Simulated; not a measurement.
# Polarisability and absorbance of two-dimensional NiHS2 (model structure)

A sheet has no bulk dielectric constant, so the results for NiHS2 (model structure) are given per area. The cell was made here by substitution or stacking, whether or not such a phase is known.

Main program and level: unnamed code; DFT, PBE+U, plane-wave PAW, default files, scalar-relativistic, independent-particle optical response without local fields.

## (1) The structure

The cell holds 4 atoms: 1 Ni, 2 S and 1 H. Cell: a = 3.707 Å, b = 3.707 Å, c = 31.244 Å, α = 90.0°, β = 90.0°, γ = 60.0°. All O replaced by S in a single layer of NiHO2. Vacuum lies along c. The height across the vacuum is the one that the program set for its solve, not the one typed.

Coordinates:

```cif
data_structure
_symmetry_space_group_name_H-M 'P 1'
_symmetry_Int_Tables_number 1
_cell_length_a 3.7071
_cell_length_b 3.7071
_cell_length_c 31.2437
_cell_angle_alpha 90.000
_cell_angle_beta 90.000
_cell_angle_gamma 60.000
_cell_volume 371.85
loop_
_atom_site_label
_atom_site_type_symbol
_atom_site_fract_x
_atom_site_fract_y
_atom_site_fract_z
_atom_site_occupancy
Ni1 Ni 0.66667 0.66667 0.28385 1
S2 S 0.00000 0.00000 0.24435 1
S3 S 0.33333 0.33333 0.32430 1
H4 H 0.33333 0.33333 0.36347 1
```

## (2) Relaxation

The structure was built or cut out here, so it is relaxed before any spectrum is computed.

This step: DFT, PBE+U, plane-wave PAW, default files, scalar-relativistic, relaxation.

File input.yaml:

```yaml
crystal:
  lattice:
    - [3.70711275, 0.0, 0.0]
    - [1.85355638, 3.21045382, 0.0]
    - [0.0, 0.0, 18.99039193]
  atoms:
    - { symbol: Ni, position: [0.66666667, 0.66666667, 0.46700323], spin: 1.0 }
    - { symbol: S, position: [0.0, 0.0, 0.4020073] }
    - { symbol: S, position: [0.33333333, 0.33333333, 0.53354898] }
    - { symbol: H, position: [0.33333333, 0.33333333, 0.5979927] }
  periodic: [true, true, false]
magnetization:
  spin_polarized: true
kpoints:
  mp_grid: { grid: [8, 8, 1] }
scf:
  occupations: { method: fermi_dirac, width: 0.05 }
hamiltonian:
  xc: pbe
  pseudopotentials: { kind: paw }
  hubbard: [{ species: Ni, l: d, u_eff: 6.2 }]
output:
  forces: true
  stress: true
relax:
  f_tol: 0.02
  max_steps: 50
  cell: {}
```

Launch:

```bash
$ dft run input.yaml --threads 4 --pin off --max-ram 8192MiB --backend cpu --events-out ev --progress --plain --runs-dir out
```

Numbers of over 12 decimals in the logs are rounded to 6 here.

The program printed:

```text
Warning: crystal.periodic: the lattice vector that does not repeat stood 0.000° off the slab's normal, 18.990 Å along it as the deck builds it. The run solves the slab on a vector along the normal, 31.244 Å long, with every atom where it was (on the deck's vector they left 15.27 Å outside them, and the widest stretch free of ions among them is 1.26 Å). A fractional position that the run reports is one of the run's ce [...]
crystal.periodic: the lattice vector that does not repeat stood 0.000° off the slab's normal, 18.990 Å along it as the deck builds it. The run solves the slab on a vector along the normal, 31.244 Å long, with every atom where it was (on the deck's vector they left 15.27 Å outside them, and the widest stretch free of ions among them is 1.26 Å). A fractional position that the run reports is one of the run's cell, which [...]
Ni: projections on atomic orbitals take those of the free atom [Ne] 3s2 3p6 3d8 4s2, of charge +0.00 (hamiltonian.pseudopotentials.projection_atoms); the dataset's partial waves leave at most 1.6e-6 of an orbital's norm unspanned inside its sphere
S: projections on atomic orbitals take those of the free atom [Ne] 3s2 3p4, of charge +0.00 (hamiltonian.pseudopotentials.projection_atoms); the dataset's partial waves leave at most 1.6e-7 of an orbital's norm unspanned inside its sphere
H: projections on atomic orbitals take those of the free atom 1s1, of charge +0.00 (hamiltonian.pseudopotentials.projection_atoms); the dataset's partial waves leave at most 1.2e-11 of an orbital's norm unspanned inside its sphere
Engine: dft, x86_64-unknown-linux-gnu
Pseudopotentials: kind: paw
Pseudopotential: Ni, paw, valence charge 18, recommended cutoff 420 eV (normal), Ni.paw
Pseudopotential: S, paw, valence charge 6, recommended cutoff 420 eV (normal), S.paw
Pseudopotential: H, paw, valence charge 1, recommended cutoff 420 eV (normal), H.paw
Functional definition: PBE
  parameter kappa = 0.804
  parameter beta = 0.066725
  exchange = pbe_x(kappa = kappa, mu = beta*pi^2/3)
  correlation = pbe_c(beta = beta)
Crystal: 4 atoms, lattice volume = 371.847 Å³
Basis set: ecut = 420 eV, 7293 PW (Γ), exchange–correlation on 50×50×432 points (8 copies of the dense FFT grid, shifted against one another)
Bands: 20, of which v1, the nominal top of the filled ones, is band 16 counted from 1 (15 counted from 0)
Symmetry: 6 space group operations
Space group: P3m1 (ITA 156), of the structure as read, at distance tolerance 7.2e-5 Å
Magnetic group: BNS 156.49 (UNI 1279), of the structure as read, at distance tolerance 7.2e-5 Å
k-points: 10 of 64 (time reversal used)
Non-local potential: Ni, projectors of the file, l = 0: 3, l = 1: 2, l = 2: 3, l = 3: 1
Non-local potential: S, projectors of the file, l = 0: 2, l = 1: 2, l = 2: 2
Non-local potential: H, projectors of the file, l = 0: 2, l = 1: 1
PAW form: soft (Blöchl's): semilocal exchange-correlation on the pseudo side does not see the compensation charge
PAW one-centre angular grid: Ni, 590 points (default); XC on 64 Gauss nodes
PAW one-centre angular grid: S, 110 points (default); XC on 64 Gauss nodes
PAW one-centre angular grid: H, 110 points (default); XC on 64 Gauss nodes
Initial density: superposition of atomic densities (neutral atoms: chi_scale 0, normalization atom)
Starting moments: Σ|m| = 1 μB on 1 of 4 sites
Initial wavefunctions: pseudopotential atomic-orbital guess
Functional: x = pbe(κ = 0.804, μ = 0.219515), c = pbe(β = 0.066725)
SCF iter   1: F=—  HF=-7657.460212 eV  |F-HF|=—  |Δ(HF+E_count)|=         —  Δρ=4.98e-2 (↑1.94e-2 ↓4.98e-2)  dr2=1.59e1  dr2_m=8.84e-1  M=0.553 μB ∫|m|=0.577 μB  β_m=0.30  ethr=3.10e-3  ⟨swp⟩=12.1  Hψ=3097  notcnv=0
preconditioner: auto → none  [metal: Δε(μ)=0.052 eV  Ē_g=9.446 eV  σ=0.050 eV  W_gap=0.25  n_scr=16 (ndim 8)  ℏωp=9.2 eV  f_vac=0.779  D(μ)=2.68/eV (n_scr^D=10)  sad-step TF]
SCF iter   2: F=—  HF=-7657.211102 eV  |F-HF|=—  |Δ(HF+E_count)|=   2.49e-1  Δρ=3.54e-2 (↑2.20e-2 ↓3.54e-2)  dr2=8.77e0  dr2_m=2.03e-1  M=1.002 μB ∫|m|=1.111 μB  β_m=1.00  ethr=3.10e-3  ⟨swp⟩=3.7  Hψ=1164  notcnv=0
SCF iter   3: F=—  HF=-7656.562381 eV  |F-HF|=—  |Δ(HF+E_count)|=   6.49e-1  Δρ=8.32e-3 (↑8.32e-3 ↓7.96e-3)  dr2=1.48e0  dr2_m=8.75e-3  M=1.000 μB ∫|m|=1.186 μB  β_m=0.30  ethr=3.10e-3  ⟨swp⟩=4.0  Hψ=1108  notcnv=0  defer=1
SCF iter   4: F=—  HF=-7656.889560 eV  |F-HF|=—  |Δ(HF+E_count)|=   3.27e-1  Δρ=8.58e-3 (↑7.98e-3 ↓8.58e-3)  dr2=4.17e0  dr2_m=2.27e-2  M=1.000 μB ∫|m|=1.250 μB  β_m=1.00  ethr=3.10e-3  ⟨swp⟩=4.1  Hψ=969  notcnv=0  defer=1
SCF iter   5: F=—  HF=-7656.732107 eV  |F-HF|=—  |Δ(HF+E_count)|=   1.57e-1  Δρ=4.27e-3 (↑4.27e-3 ↓2.41e-3)  dr2=3.33e-1  dr2_m=1.23e-2  M=1.000 μB ∫|m|=1.274 μB  β_m=1.00  ethr=3.10e-3  ⟨swp⟩=4.2  Hψ=877  notcnv=0  defer=1
SCF iter   6: F=—  HF=-7656.833931 eV  |F-HF|=—  |Δ(HF+E_count)|=   1.02e-1  Δρ=5.08e-3 (↑1.79e-3 ↓5.08e-3)  dr2=5.57e-2  dr2_m=3.27e-2  M=1.000 μB ∫|m|=1.440 μB  β_m=1.00  ethr=1.07e-3  ⟨swp⟩=2.2  Hψ=570  notcnv=0  defer=1
SCF iter   7: F=—  HF=-7656.918810 eV  |F-HF|=—  |Δ(HF+E_count)|=   8.49e-2  Δρ=2.04e-3 (↑2.04e-3 ↓7.05e-4)  dr2=6.62e-2  dr2_m=3.02e-3  M=1.000 μB ∫|m|=1.475 μB  β_m=1.00  ethr=1.80e-4  ⟨swp⟩=4.3  Hψ=998  notcnv=0  defer=1
SCF iter   8: F=—  HF=-7656.984823 eV  |F-HF|=—  |Δ(HF+E_count)|=   6.60e-2  Δρ=3.57e-3 (↑8.85e-4 ↓3.57e-3)  dr2=3.27e-2  dr2_m=1.67e-2  M=1.000 μB ∫|m|=1.606 μB  β_m=1.00  ethr=1.80e-4  ⟨swp⟩=3.1  Hψ=608  notcnv=0  defer=1
SCF iter   9: F=—  HF=-7657.038196 eV  |F-HF|=—  |Δ(HF+E_count)|=   5.34e-2  Δρ=3.55e-3 (↑4.40e-4 ↓3.55e-3)  dr2=6.06e-2  dr2_m=8.70e-3  M=1.000 μB ∫|m|=1.706 μB  β_m=1.00  ethr=1.05e-4  ⟨swp⟩=2.0  Hψ=483  notcnv=0  defer=1
SCF iter  10: F=—  HF=-7657.085817 eV  |F-HF|=—  |Δ(HF+E_count)|=   4.76e-2  Δρ=3.04e-3 (↑2.08e-3 ↓3.04e-3)  dr2=8.82e-2  dr2_m=9.57e-4  M=1.000 μB ∫|m|=1.676 μB  β_m=0.30  ethr=1.05e-4  ⟨swp⟩=3.9  Hψ=988  notcnv=0  defer=4
SCF iter  11: F=—  HF=-7657.123577 eV  |F-HF|=—  |Δ(HF+E_count)|=   3.78e-2  Δρ=3.27e-3 (↑3.01e-3 ↓3.27e-3)  dr2=1.46e-1  dr2_m=1.83e-4  M=1.000 μB ∫|m|=1.688 μB  β_m=1.00  ethr=1.05e-4  ⟨swp⟩=2.0  Hψ=527  notcnv=0  defer=4
SCF iter  12: F=—  HF=-7657.133349 eV  |F-HF|=—  |Δ(HF+E_count)|=   9.77e-3  Δρ=4.97e-3 (↑4.14e-4 ↓4.97e-3)  dr2=8.07e-2  dr2_m=2.46e-2  M=1.000 μB ∫|m|=1.835 μB  β_m=1.00  ethr=1.05e-4  ⟨swp⟩=4.5  Hψ=868  notcnv=0  defer=4
[...]
SCF iter   9: F=—  HF=-7657.483889 eV  |F-HF|=—  |Δ(HF+E_count)|=   4.68e-2  Δρ=2.77e-3 (↑2.44e-4 ↓2.77e-3)  dr2=2.53e-2  dr2_m=6.64e-3  M=1.000 μB ∫|m|=1.516 μB  β_m=1.00  ethr=7.00e-6  ⟨swp⟩=2.6  Hψ=973  notcnv=0  defer=2
SCF iter  10: F=—  HF=-7657.512823 eV  |F-HF|=—  |Δ(HF+E_count)|=   2.89e-2  Δρ=1.08e-3 (↑1.08e-3 ↓3.68e-4)  dr2=6.74e-3  dr2_m=5.04e-4  M=1.000 μB ∫|m|=1.539 μB  β_m=1.00  ethr=7.00e-6  ⟨swp⟩=3.7  Hψ=1070  notcnv=0  defer=2
SCF iter  11: F=—  HF=-7657.537216 eV  |F-HF|=—  |Δ(HF+E_count)|=   2.44e-2  Δρ=1.14e-3 (↑1.14e-3 ↓7.10e-4)  dr2=5.53e-4  dr2_m=2.63e-3  M=1.000 μB ∫|m|=1.583 μB  β_m=1.00  ethr=7.00e-6  ⟨swp⟩=2.6  Hψ=886  notcnv=0  defer=4
SCF iter  12: F=—  HF=-7657.554259 eV  |F-HF|=—  |Δ(HF+E_count)|=   1.70e-2  Δρ=1.99e-3 (↑1.83e-4 ↓1.99e-3)  dr2=1.17e-2  dr2_m=3.61e-3  M=1.000 μB ∫|m|=1.636 μB  β_m=1.00  ethr=1.78e-6  ⟨swp⟩=3.8  Hψ=912  notcnv=0  defer=4
SCF iter  13: F=—  HF=-7657.565910 eV  |F-HF|=—  |Δ(HF+E_count)|=   1.17e-2  Δρ=5.40e-4 (↑5.40e-4 ↓1.15e-4)  dr2=7.79e-4  dr2_m=2.86e-4  M=1.000 μB ∫|m|=1.653 μB  β_m=1.00  ethr=1.78e-6  ⟨swp⟩=3.2  Hψ=994  notcnv=0  defer=4
SCF iter  14: F=—  HF=-7657.577265 eV  |F-HF|=—  |Δ(HF+E_count)|=   1.14e-2  Δρ=1.28e-3 (↑2.11e-4 ↓1.28e-3)  dr2=4.06e-3  dr2_m=1.70e-3  M=1.000 μB ∫|m|=1.690 μB  β_m=1.00  ethr=1.78e-6  ⟨swp⟩=2.2  Hψ=800  notcnv=0  defer=5
SCF iter  15: F=—  HF=-7657.583972 eV  |F-HF|=—  |Δ(HF+E_count)|=   6.71e-3  Δρ=6.23e-4 (↑1.47e-4 ↓6.23e-4)  dr2=8.15e-4  dr2_m=4.53e-4  M=1.000 μB ∫|m|=1.710 μB  β_m=0.30  ethr=1.78e-6  ⟨swp⟩=3.8  Hψ=958  notcnv=0  defer=5
Mixer restart at iter 15: flushing history
spin-set hold released at iteration 15 (site moments' squared step at or under half its running peak, from the soft ceiling on): the magnetisation degrees of freedom join the quasi-Newton model from the next iteration; the mixer history was flushed
SCF iter  16: F=—  HF=-7657.590783 eV  |F-HF|=—  |Δ(HF+E_count)|=   6.81e-3  Δρ=6.03e-4 (↑5.29e-4 ↓6.03e-4)  dr2=2.57e-4  dr2_m=9.67e-4  M=1.000 μB ∫|m|=1.725 μB  β_m=0.64  ethr=1.78e-6  ⟨swp⟩=2.0  Hψ=829  notcnv=0  defer=5
SCF iter  17: F=—  HF=-7657.617176 eV  |F-HF|=—  |Δ(HF+E_count)|=   2.64e-2  Δρ=3.43e-3 (↑1.34e-3 ↓3.43e-3)  dr2=1.61e-1  dr2_m=5.35e-3  M=1.000 μB ∫|m|=1.780 μB  β_m=0.14  ethr=8.30e-7  ⟨swp⟩=4.5  Hψ=1227  notcnv=0  defer=7  recentre
SCF iter  18: F=—  HF=-7657.599302 eV  |F-HF|=—  |Δ(HF+E_count)|=   1.79e-2  Δρ=8.91e-4 (↑5.97e-4 ↓8.91e-4)  dr2=2.25e-3  dr2_m=1.64e-3  M=1.000 μB ∫|m|=1.763 μB  β_m=0.32  ethr=8.30e-7  ⟨swp⟩=4.0  Hψ=1154  notcnv=0  defer=8
SCF iter  19: F=—  HF=-7657.603639 eV  |F-HF|=—  |Δ(HF+E_count)|=   4.34e-3  Δρ=9.44e-4 (↑9.44e-4 ↓6.16e-4)  dr2=2.49e-3  dr2_m=1.75e-3  M=1.000 μB ∫|m|=1.817 μB  β_m=0.37  ethr=8.30e-7  ⟨swp⟩=3.7  Hψ=1165  notcnv=0  defer=10
SCF iter  20: F=—  HF=-7657.604621 eV  |F-HF|=—  |Δ(HF+E_count)|=   9.82e-4  Δρ=3.11e-4 (↑3.11e-4 ↓2.21e-4)  dr2=9.65e-5  dr2_m=2.10e-4  M=1.000 μB ∫|m|=1.821 μB  β_m=0.62  ethr=8.30e-7  ⟨swp⟩=2.5  Hψ=845  notcnv=0  defer=10
SCF iter  21: F=—  HF=-7657.604736 eV  |F-HF|=—  |Δ(HF+E_count)|=   1.15e-4  Δρ=5.02e-5 (↑5.02e-5 ↓3.43e-5)  dr2=8.77e-6  dr2_m=4.75e-6  M=1.000 μB ∫|m|=1.825 μB  β_m=0.59  ethr=3.11e-7  ⟨swp⟩=2.4  Hψ=774  notcnv=0  defer=11
SCF iter  22: F=—  HF=-7657.604739 eV  |F-HF|=—  |Δ(HF+E_count)|=   2.60e-6  Δρ=1.54e-5 (↑1.47e-5 ↓1.54e-5)  dr2=1.37e-6  dr2_m=3.68e-7  M=1.000 μB ∫|m|=1.826 μB  β_m=0.59  ethr=2.83e-8  ⟨swp⟩=3.1  Hψ=757  notcnv=0  defer=10
SCF iter  23: F=—  HF=-7657.604739 eV  |F-HF|=—  |Δ(HF+E_count)|=   3.72e-7  Δρ=7.95e-6 (↑5.95e-6 ↓7.95e-6)  dr2=1.06e-7  dr2_m=1.10e-7  M=1.000 μB ∫|m|=1.826 μB  β_m=0.78  ethr=4.41e-9  ⟨swp⟩=2.5  Hψ=705  notcnv=0  defer=10
SCF iter  24: F=—  HF=-7657.604739 eV  |F-HF|=—  |Δ(HF+E_count)|=   3.30e-7  Δρ=4.47e-6 (↑2.48e-6 ↓4.47e-6)  dr2=1.33e-7  dr2_m=1.50e-8  M=1.000 μB ∫|m|=1.826 μB  β_m=0.75  ethr=3.23e-10  ⟨swp⟩=4.0  Hψ=1194  notcnv=0
SCF iter  25: F=—  HF=-7657.604739 eV  |F-HF|=—  |Δ(HF+E_count)|=   1.60e-7  Δρ=1.04e-5 (↑6.66e-6 ↓1.04e-5)  dr2=1.25e-6  dr2_m=2.33e-8  M=1.000 μB ∫|m|=1.826 μB  β_m=0.54  ethr=3.41e-10  ⟨swp⟩=2.4  Hψ=734  notcnv=0  defer=10  recentre
SCF iter  26: F=—  HF=-7657.604739 eV  |F-HF|=—  |Δ(HF+E_count)|=   1.15e-7  Δρ=2.49e-6 (↑2.49e-6 ↓2.37e-6)  dr2=1.52e-7  dr2_m=1.11e-8  M=1.000 μB ∫|m|=1.826 μB  β_m=0.55  ethr=3.41e-10  ⟨swp⟩=2.8  Hψ=819  notcnv=0  defer=10
SCF iter  27: F=-7657.604739 eV  HF=-7657.604739 eV  |F-HF|=3.99e-8  |Δ(HF+E_count)|=   7.79e-9  Δρ=2.31e-6 (↑9.17e-7 ↓2.31e-6)  dr2=5.06e-8  dr2_m=4.54e-9  M=1.000 μB ∫|m|=1.826 μB  ethr=3.23e-10  ⟨swp⟩=2.6  Hψ=848  notcnv=0
SCF 1 converged in 27 iterations: F = -7657.604739 eV  dr2 = 5.06e-8
a single-point calculation of the run's input, under the relaxation's own `scf.mixing.negative_modes` where the relaxation goes by `scf.lower_state_search: light` itself or types `scf.max_iter`, was made at the relaxed geometry, from the atoms, in 27 SCF iterations in all. It converged +0.0 meV from the relaxation's final energy, with moments (1.31, -0.26, 0.01, 0.01 Bohr magnetons, atom by atom), which does not count as lower, and the relaxation's result stands. No further magnetic order was relaxed to its end, and one can end lower (see `relax.adjacent_minimum`).
SCF converged after 10 iterations
Magnetization: 1.0001 μB (16.0000 up, 15.0000 down)
Absolute magnetization: 1.8246 μB (∫|ρ↑−ρ↓|, with the PAW one-centre terms)
Spin contamination: 0.4062 ħ² per cell (⟨S²⟩ above its minimum at these occupations)
Per-site moments (μB) at R_I (Å): [(1.314730, 0.974616), (-0.260719, 0.993011), (0.00962755, 0.563143), (0.011080, 0.563143)]
Free energy (F): -7657.604739 eV
Harris-Foulkes:  -7657.604739 eV  (|F-HF|=5.46e-12)
Internal energy: -7657.592611 eV  (E = F + TS)
E sigma→0 (E₀):  -7657.598675 eV
Entropy (-TS):   -0.012129 eV (-3.032 meV/atom)
Fermi energy:    -5.104442 eV
--- Per-component energies (eV) ---
  E_band       = -874.779712
  E_kinetic    = 502.572611
  E_local      = -58694.542270  (includes V_loc(G=0)·N_el)
  E_nonlocal   = 696.950560
  E_hartree    = 28735.031222
  E_xc         = -284.924584
  E_vxc        = -291.639744  (∫ρ·V_xc dr)
  E_hubbard    = 1.747385  (on-site DFT+U / exact-exchange correction)
  E_vhub       = -22.828521  (the Hubbard potential's part of the band-sum identity)
  E_paw        = -2831.145952  (= ΣΔE_a)
  E_vpaw       = -535.354007  (= ΣTr[D̂ρ^β])
  E_aug_tail   = -0.000720  (compensation charges beyond the density's cutoff)
  E_ewald      = 24216.719138
  E_smearing   = -0.012129  (= −TS)
  E_closure    = 0.000000  (closes the sum)
  Σ components = -7657.604739   (vs F -7657.604739, Δ=0.00e0)
--- Forces (eV/Å), atoms counted from 1 ---
  atom   1  Ni     0.00000000     0.00000000    -0.00021300
  atom   2  S     -0.00000000     0.00000000     0.00008146
  atom   3  S     -0.00000000    -0.00000000    -0.00110511
  atom   4  H     -0.00000000    -0.00000000     0.00123407
  max |Σ_I F_I| component: 2.58e-6 eV/Å
--- 2D stress c σ (N/m, compression-positive) ---
       -0.004170      -0.000000       0.000000
       -0.000000      -0.004170       0.000000
        0.000000       0.000000      -0.000000
  P = ½ c Tr σ = -0.0042 N/m
--- Relaxed structure (7 steps of the walk, 7 accepted, 1 SCFs on fresh bases) ---
  F+E_penalty+E_count = -7657.60473938 eV   max|allowed force component| = 1.235e-3 eV/Å   (the final SCF, on the basis selected at the relaxed cell)
  cell:  # Å, volume = 337.5495 Å³
    - [3.532013, -2.750400549896458e-9, 0]
    - [1.766007, 3.058813, 0]
    - [0, 0, 31.243679]
  atoms:
    - { symbol: Ni, position: [0.666667, 0.666667, 0.284208] }
    - { symbol: S, position: [1.27213055594283e-17, 4.625929272718072e-17, 0.243261] }
    - { symbol: S, position: [0.333333, 0.333333, 0.322402] }
    - { symbol: H, position: [0.333333, 0.333333, 0.366097] }
```

It took 61 s on 4 threads of Intel Xeon Platinum 8259CL at 2.50GHz (Skylake/Cascade Lake), shared host; peak memory 0.81 GiB.

With the open boundary the program solves in a cell lengthened to 31.2 Å along the normal; volumes below are of that cell.

Relaxation path:

```
step  energy less that of the first step (eV)  largest force component (eV/Å)  volume (Å³)
   1                                   0.0000                          5.1580       371.85
   2                                  -0.3009                          2.2118       359.64
   3                                  -0.4138                          0.4021       339.97
   4                                  -0.4175                          0.0916       336.46
   5                                  -0.4179                          0.0767       336.88
   6                                  -0.4183                          0.0304       337.19
   7                                  -0.4183                          0.0003       337.55
  8*                                  -0.4162                          0.0012       337.55
  8*                                  -0.4162                          0.0012       337.55
```

Relaxation steps marked * repeat the geometry before them on a plane-wave basis chosen anew for their cell, so energy and pressure can jump there.

Forces are held to the 6 operations that the run works with; a distortion that breaks them can't arise in this run.

```csv
cell as run,before,after,change
a (Å),3.707,3.532,-4.7 %
b (Å),3.707,3.532,-4.7 %
```

The atoms that moved most (Å, along periodic axes as changes of fractional coordinates times the final cell, across vacuum about the mean position):

```csv
atom,dx,dy,dz,length
H4,0.000,0.000,0.082,0.082
S3,0.000,0.000,-0.059,0.059
S2,0.000,0.000,-0.034,0.034
Ni1,0.000,0.000,0.011,0.011
```

The relaxation ends with a largest force component of 0.0012 eV/Å.

(Continued in part 2 of 2.)

[Logs are printed without paths, hosts, clocks, repeated set-up lines and the standing remarks that a program may print on its own settings, such as how far it seeks lower states.]

[Hosts, paths, dates, database ids (printed as entryN), source tags and the programs' standing remarks are cut or masked in the printed files.]
